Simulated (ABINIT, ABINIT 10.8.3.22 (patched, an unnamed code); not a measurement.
# A GW chain in ABINIT: AlN (P6_3mc)

Wanted: ground state, empty states, screening and self-energy for AlN (P6_3mc).

Calculated with ABINIT 10.8.3.22 (patched build); LDA and many-body steps on it, plane waves.

The database entry behind the starting cell differs from later determinations by our own check (inner coordinate u about 0.002 short), so it need not match the best structure at ambient conditions.

### Step 1. The starting structure

It takes space group P6_3mc (No. 186, hexagonal). Conventional cell: a = 3.113 Å, b = 3.113 Å, c = 4.981 Å, α = 90.00°, β = 90.00°, γ = 120.00°. Nearest to Al lie 4 N at 1.89 Å. Nearest to N lie 4 Al at 1.89 Å. Farther neighbours and most contacts between anions are not listed.

Structure file:

```cif
data_structure
_symmetry_space_group_name_H-M 'P 1'
_symmetry_Int_Tables_number 1
_cell_length_a 3.1130
_cell_length_b 3.1130
_cell_length_c 4.9810
_cell_angle_alpha 90.000
_cell_angle_beta 90.000
_cell_angle_gamma 120.000
_cell_volume 41.80
loop_
_atom_site_label
_atom_site_type_symbol
_atom_site_fract_x
_atom_site_fract_y
_atom_site_fract_z
_atom_site_occupancy
Al1 Al 0.33333 0.66667 0.00000 1
Al2 Al 0.66667 0.33333 0.50000 1
N3 N 0.33333 0.66667 0.38000 1
N4 N 0.66667 0.33333 0.88000 1
```

The cell and positions come from the Crystallography Open Database and are kept as given unless a step says otherwise.

### Step 2. Ground state

This step: ABINIT 10.8.3.22 (patched build); DFT, LDA, plane waves, norm-conserving pseudopotentials.

The ground-state density comes first.

The input, run.abi:

```
acell 3*1.0 Angstrom
rprim 
  3.113000000011 -0.000000000003 0.000000000000
  -1.556500000003 2.695937081992 0.000000000000
  0.000000000000 0.000000000000 4.981000000000
ntypat 2
znucl 13 7
natom 4
typat 1 1 2 2
xred 
  0.333333333333 0.666666666667 0.000000000000
  0.666666666667 0.333333333333 0.500000000000
  0.333333333333 0.666666666667 0.380000000000
  0.666666666667 0.333333333333 0.880000000000
pp_dirpath "pseudos"
pseudos "Al.upf, N.upf"
ecut 36
ngkpt 6 6 4
nshiftk 1
shiftk 0 0 0
kptopt 1
chksymbreak 0
nband 14
occopt 1
tolvrs 1e-10
nstep 60
prtwf 0
optforces 0
optstress 0
indata_prefix "in"
outdata_prefix "out"
tmpdata_prefix "tmp"
```

Started as:

```sh
abinit run.abi > log
```

Numbers of over 12 decimals in the logs are rounded to 6 here.

The log of the run:

```text
.Version 10.8.3.22 of ABINIT. v10.8.2 released Aug 2026.

 Symmetries : space group P6_3 m c (#186); Bravais hP (primitive hexag.)
================================================================================
 Values of the parameters that define the memory need of the present run
     intxc =       0    ionmov =       0      iscf =       7    lmnmax =       6
     lnmax =       6     mgfft =      54  mpssoang =       3    mqgrid =    3001
     natom =       4  nloc_mem =       1    nspden =       1   nspinor =       1
    nsppol =       1      nsym =      12    n1xccc =    2501    ntypat =       2
    occopt =       1   xclevel =       1
-    mband =          14        mffmem =           1         mkmem =          21
       mpw =        2934          nfft =       55296          nkpt =          21
================================================================================
  Rough estimation (10% accuracy) of disk space for files :
================================================================================

--------------------------------------------------------------------------------
------------- Echo of variables that govern the present computation ------------
--------------------------------------------------------------------------------
 -outvars: echo values of preprocessed input variables --------
            acell      1.8897261259E+00  1.8897261259E+00  1.8897261259E+00 Bohr

      chksymbreak           0
             ecut      3.60000000E+01 Hartree
-          fftalg         112

              ixc       -1012
              kpt      0.00000000E+00  0.00000000E+00  0.00000000E+00
                       1.66666667E-01  0.00000000E+00  0.00000000E+00
                       3.33333333E-01  0.00000000E+00  0.00000000E+00
                       5.00000000E-01  0.00000000E+00  0.00000000E+00
                       1.66666667E-01  1.66666667E-01  0.00000000E+00
                       3.33333333E-01  1.66666667E-01  0.00000000E+00
                       3.33333333E-01  3.33333333E-01  0.00000000E+00
                       0.00000000E+00  0.00000000E+00  2.50000000E-01
                       1.66666667E-01  0.00000000E+00  2.50000000E-01
   [... 10 further rows ...]
                       3.33333333E-01  1.66666667E-01  5.00000000E-01
                       3.33333333E-01  3.33333333E-01  5.00000000E-01
         kptrlatt        6    0    0      0    6    0      0    0    4
          kptrlen      3.52963046E+01
P           mkmem          21
            natom           4
            nband          14
            ngfft          32      32      54
             nkpt          21
            nstep          60
             nsym          12
           ntypat           2
              occ      2.000000  2.000000  2.000000  2.000000  2.000000  2.000000
                       2.000000  2.000000  0.000000  0.000000  0.000000  0.000000
                       0.000000  0.000000
        optforces           0
        optstress           0
            prtwf           0
            rprim      3.1130000000E+00 -3.0000000000E-12  0.0000000000E+00
[...]
spgroup         186

           tolvrs      1.00000000E-10

             xred      3.3333333333E-01  6.6666666667E-01  1.1102230246E-16
[...]
znucl       13.00000    7.00000

================================================================================

 chkinp: Checking input parameters for consistency.

================================================================================
== DATASET  1 ==================================================================
-   mpi_nproc: 1, omp_nthreads: -1 (-1 if OMP is not activated)

--- !DatasetInfo
iteration_state: {dtset: 1, }
dimensions: {natom: 4, nkpt: 21, mband: 14, nsppol: 1, nspinor: 1, nspden: 1, mpw: 2934, }
cutoff_energies: {ecut:  36.0, pawecutdg:  -1.0, }
electrons: {nelect:   1.60000000E+01, charge:   0.00000000E+00, occopt:   1.00000000E+00, tsmear:   1.00000000E-02, }

 Real(R)+Recip(G) space primitive vectors, cartesian coordinates (Bohr,Bohr^-1):
 R(1)=  5.8827174  0.0000000  0.0000000  G(1)=  0.1699895  0.0981435  0.0000000
 R(2)= -2.9413587  5.0945827  0.0000000  G(2)=  0.0000000  0.1962869  0.0000000
 R(3)=  0.0000000  0.0000000  9.4127258  G(3)=  0.0000000  0.0000000  0.1062392
 Unit cell volume ucvol=  2.8209931E+02 bohr^3
 Angles (23,13,12)=  9.00000000E+01  9.00000000E+01  1.20000000E+02 degrees

 getcut: wavevector=  0.0000  0.0000  0.0000  ngfft=  32  32  54
         ecut(hartree)=     36.000   => boxcut(ratio)=   2.01398

--- Pseudopotential description ------------------------------------------------
- Al Generated using ONCVPSP code by D. R. Hamann
- 13.00000   3.00000  180309                  znucl, zion, pspdat
12 -1012 2 -1 1854                            pspcod,pspxc,lmax,lloc,mmax
     nproj     2     2     2
  pspatm : epsatm=    0.57439143
         --- l  ekb(1:nproj) -->
[...]
pspatm: atomic psp has been read  and splines computed

- N Generated using ONCVPSP code by D. R. Hamann
-  7.00000   5.00000  180309                  znucl, zion, pspdat
12 -1012 1 -1 1058                            pspcod,pspxc,lmax,lloc,mmax
     nproj     2     2     0
  pspatm : epsatm=    5.30777321
         --- l  ekb(1:nproj) -->
[...]
pspatm: atomic psp has been read  and splines computed

   1.88229268E+02                                ecore*ucvol(ha*bohr**3)
--------------------------------------------------------------------------------

_setup2: Arith. and geom. avg. npw (full set) are    2910.285    2910.260

================================================================================

--- !BeginCycle
iteration_state: {dtset: 1, }
solver: {iscf: 7, nstep: 60, nline: 4, wfoptalg: 0, }
tolerances: {tolvrs: 1.00E-10, }

     iter   Etot(hartree)      deltaE(h)  residm     vres2
 ETOT  1  -25.360049001870    -2.536E+01 5.573E-02 9.227E+02
 ETOT  2  -25.419467492625    -5.942E-02 1.610E-02 7.435E+02
 ETOT  3  -25.684981279308    -2.655E-01 1.357E-02 2.073E+00
 ETOT  4  -25.686120860242    -1.140E-03 7.821E-03 9.918E-02
 ETOT  5  -25.686147307158    -2.645E-05 3.235E-03 8.794E-04
 ETOT  6  -25.686147472856    -1.657E-07 2.204E-03 1.237E-04
 ETOT  7  -25.686147526853    -5.400E-08 2.652E-03 8.548E-07
 ETOT  8  -25.686147527106    -2.526E-10 2.193E-03 6.702E-08
 ETOT  9  -25.686147527134    -2.775E-11 1.592E-03 1.788E-09
 ETOT 10  -25.686147527134    -9.415E-13 1.031E-03 1.815E-11

 At SCF step   10       vres2   =  1.81E-11 < tolvrs=  1.00E-10 =>converged.

--- !ResultsGS
iteration_state: {dtset: 1, }
comment   : Summary of ground state results
lattice_vectors:
- [  5.8827174,  -0.0000000,   0.0000000, ]
- [ -2.9413587,   5.0945827,   0.0000000, ]
- [  0.0000000,   0.0000000,   9.4127258, ]
lattice_lengths: [   5.88272,    5.88272,    9.41273, ]
lattice_angles: [ 90.000,  90.000, 120.000, ] # degrees, (23, 13, 12)
lattice_volume:   2.8209931E+02
convergence: {deltae: -9.415E-13, res2:  1.815E-11, residm:  1.031E-03, diffor:  0.000E+00, }
etotal    :  -2.56861475E+01
entropy   :   0.00000000E+00
fermie    :   2.07969323E-01
cartesian_stress_tensor: null
pressure_GPa: null
xred      :
- [  3.3333E-01,   6.6667E-01,   1.1102E-16, Al]
- [  6.6667E-01,   3.3333E-01,   5.0000E-01, Al]
- [  3.3333E-01,   6.6667E-01,   3.8000E-01,  N]
- [  6.6667E-01,   3.3333E-01,   8.8000E-01,  N]
cartesian_forces: null
force_length_stats: {min: null, max: null, mean: null, }

 Integrated electronic density in atomic spheres:
 ------------------------------------------------
 Atom  Sphere_radius  Integrated_density
[...]
4        2.00000          5.34572500
================================================================================

 ----iterations are completed or convergence reached----

 Mean square residual over all n,k,spin=   55.697E-07; max=  10.310E-04
 reduced coordinates (array xred) for    4 atoms
       0.333333333333      0.666666666667      0.000000000000
       0.666666666667      0.333333333333      0.500000000000
       0.333333333333      0.666666666667      0.380000000000
       0.666666666667      0.333333333333      0.880000000000
 rms dE/dt=  0.0000E+00; max dE/dt=  0.0000E+00; dE/dt below (all hartree)
    1       0.000000000000      0.000000000000      0.000000000000
    2       0.000000000000      0.000000000000      0.000000000000
    3       0.000000000000      0.000000000000      0.000000000000
    4       0.000000000000      0.000000000000      0.000000000000

 cartesian coordinates (angstrom) at end:
    1      1.67e-12     1.797291     0.000000
    2      1.556500     0.898646     2.490500
    3      1.67e-12     1.797291     1.892780
    4      1.556500     0.898646     4.383280
 length scales=  1.889726125908  1.889726125908  1.889726125908 bohr
              =  1.000000000000  1.000000000000  1.000000000000 angstroms
 prteigrs : about to open file out_EIG
 Fermi (or HOMO) energy (hartree) =   0.20797   Average Vxc (hartree)=  -0.40307
 Eigenvalues (hartree) for nkpt=  21  k points:
 kpt#   1, nband= 14, wtk=  0.00694, kpt=  0.0000  0.0000  0.0000 (reduced coord)
  -0.34284   -0.26113   -0.01340    0.17723    0.17723    0.20143    0.20143    0.20797
   0.36434    0.44914    0.59278    0.61208    0.61208    0.68432
 prteigrs : prtvol=0 or 1, do not print more k-points.

--- !EnergyTerms
iteration_state     : {dtset: 1, }
comment             : Components of total free energy in Hartree
kinetic             :  1.63935807916455E+01
hartree             :  5.61716888739881E+00
xc                  : -8.49234516615813E+00
Ewald energy        : -2.17432241271520E+01
psp_core            :  6.67244707056834E-01
local_psp           : -1.66983499130991E+01
non_local_psp       : -1.43022270682644E+00
total_energy        : -2.56861475271345E+01
total_energy_eV     : -6.98955681532106E+02
band_energy         :  2.79891230042359E-01

== END DATASET(S) ==============================================================
================================================================================

 -outvars: echo values of variables after computation  --------
           etotal     -2.5686147527E+01
            nband          14
             nkpt          21
          spgroup         186
 [... the other variables as echoed above ...]

 Calculation completed.
```

The job ended after 23 s (1 MPI rank of Arm Neoverse V1, shared host; peak memory 0.07 GiB).

Numbers from this step:

| Property | Result |
| --- | --- |
| total energy | -698.9557 eV |
| gap | 4.255 eV |
| k of the valence top | 0, 0, 0 |
| k of the conduction bottom | 0, 0, 0 |
| least direct gap | 4.255 eV |

The gap is direct, at Γ.

(Part 1 of 3 ends here.)

[Paths, hosts, dates, memory and timing lines, banners, echoed tables and standing remarks are left out of the program output.]

[Logs are printed without paths, hosts, clocks, repeated set-up lines and the standing remarks that a program may print on its own settings, such as how far it seeks lower states.]

[Runs of the session that timed out or met a known fault of the program may be left out.]

[Hosts, paths, dates, database ids (printed as entryN), source tags and the programs' standing remarks are cut or masked in the printed files.]

[G0W0 gaps are taken among the corrected bands and points alone; a level outside them can change the order at an edge.]

[Where the unnamed code stands beside ABINIT at settings called matched, ABINIT's density can come from a denser mesh and the files from another edition; pairs whose starting gaps differed by over 0.03 eV were left out, so agreement reads better than it is.]
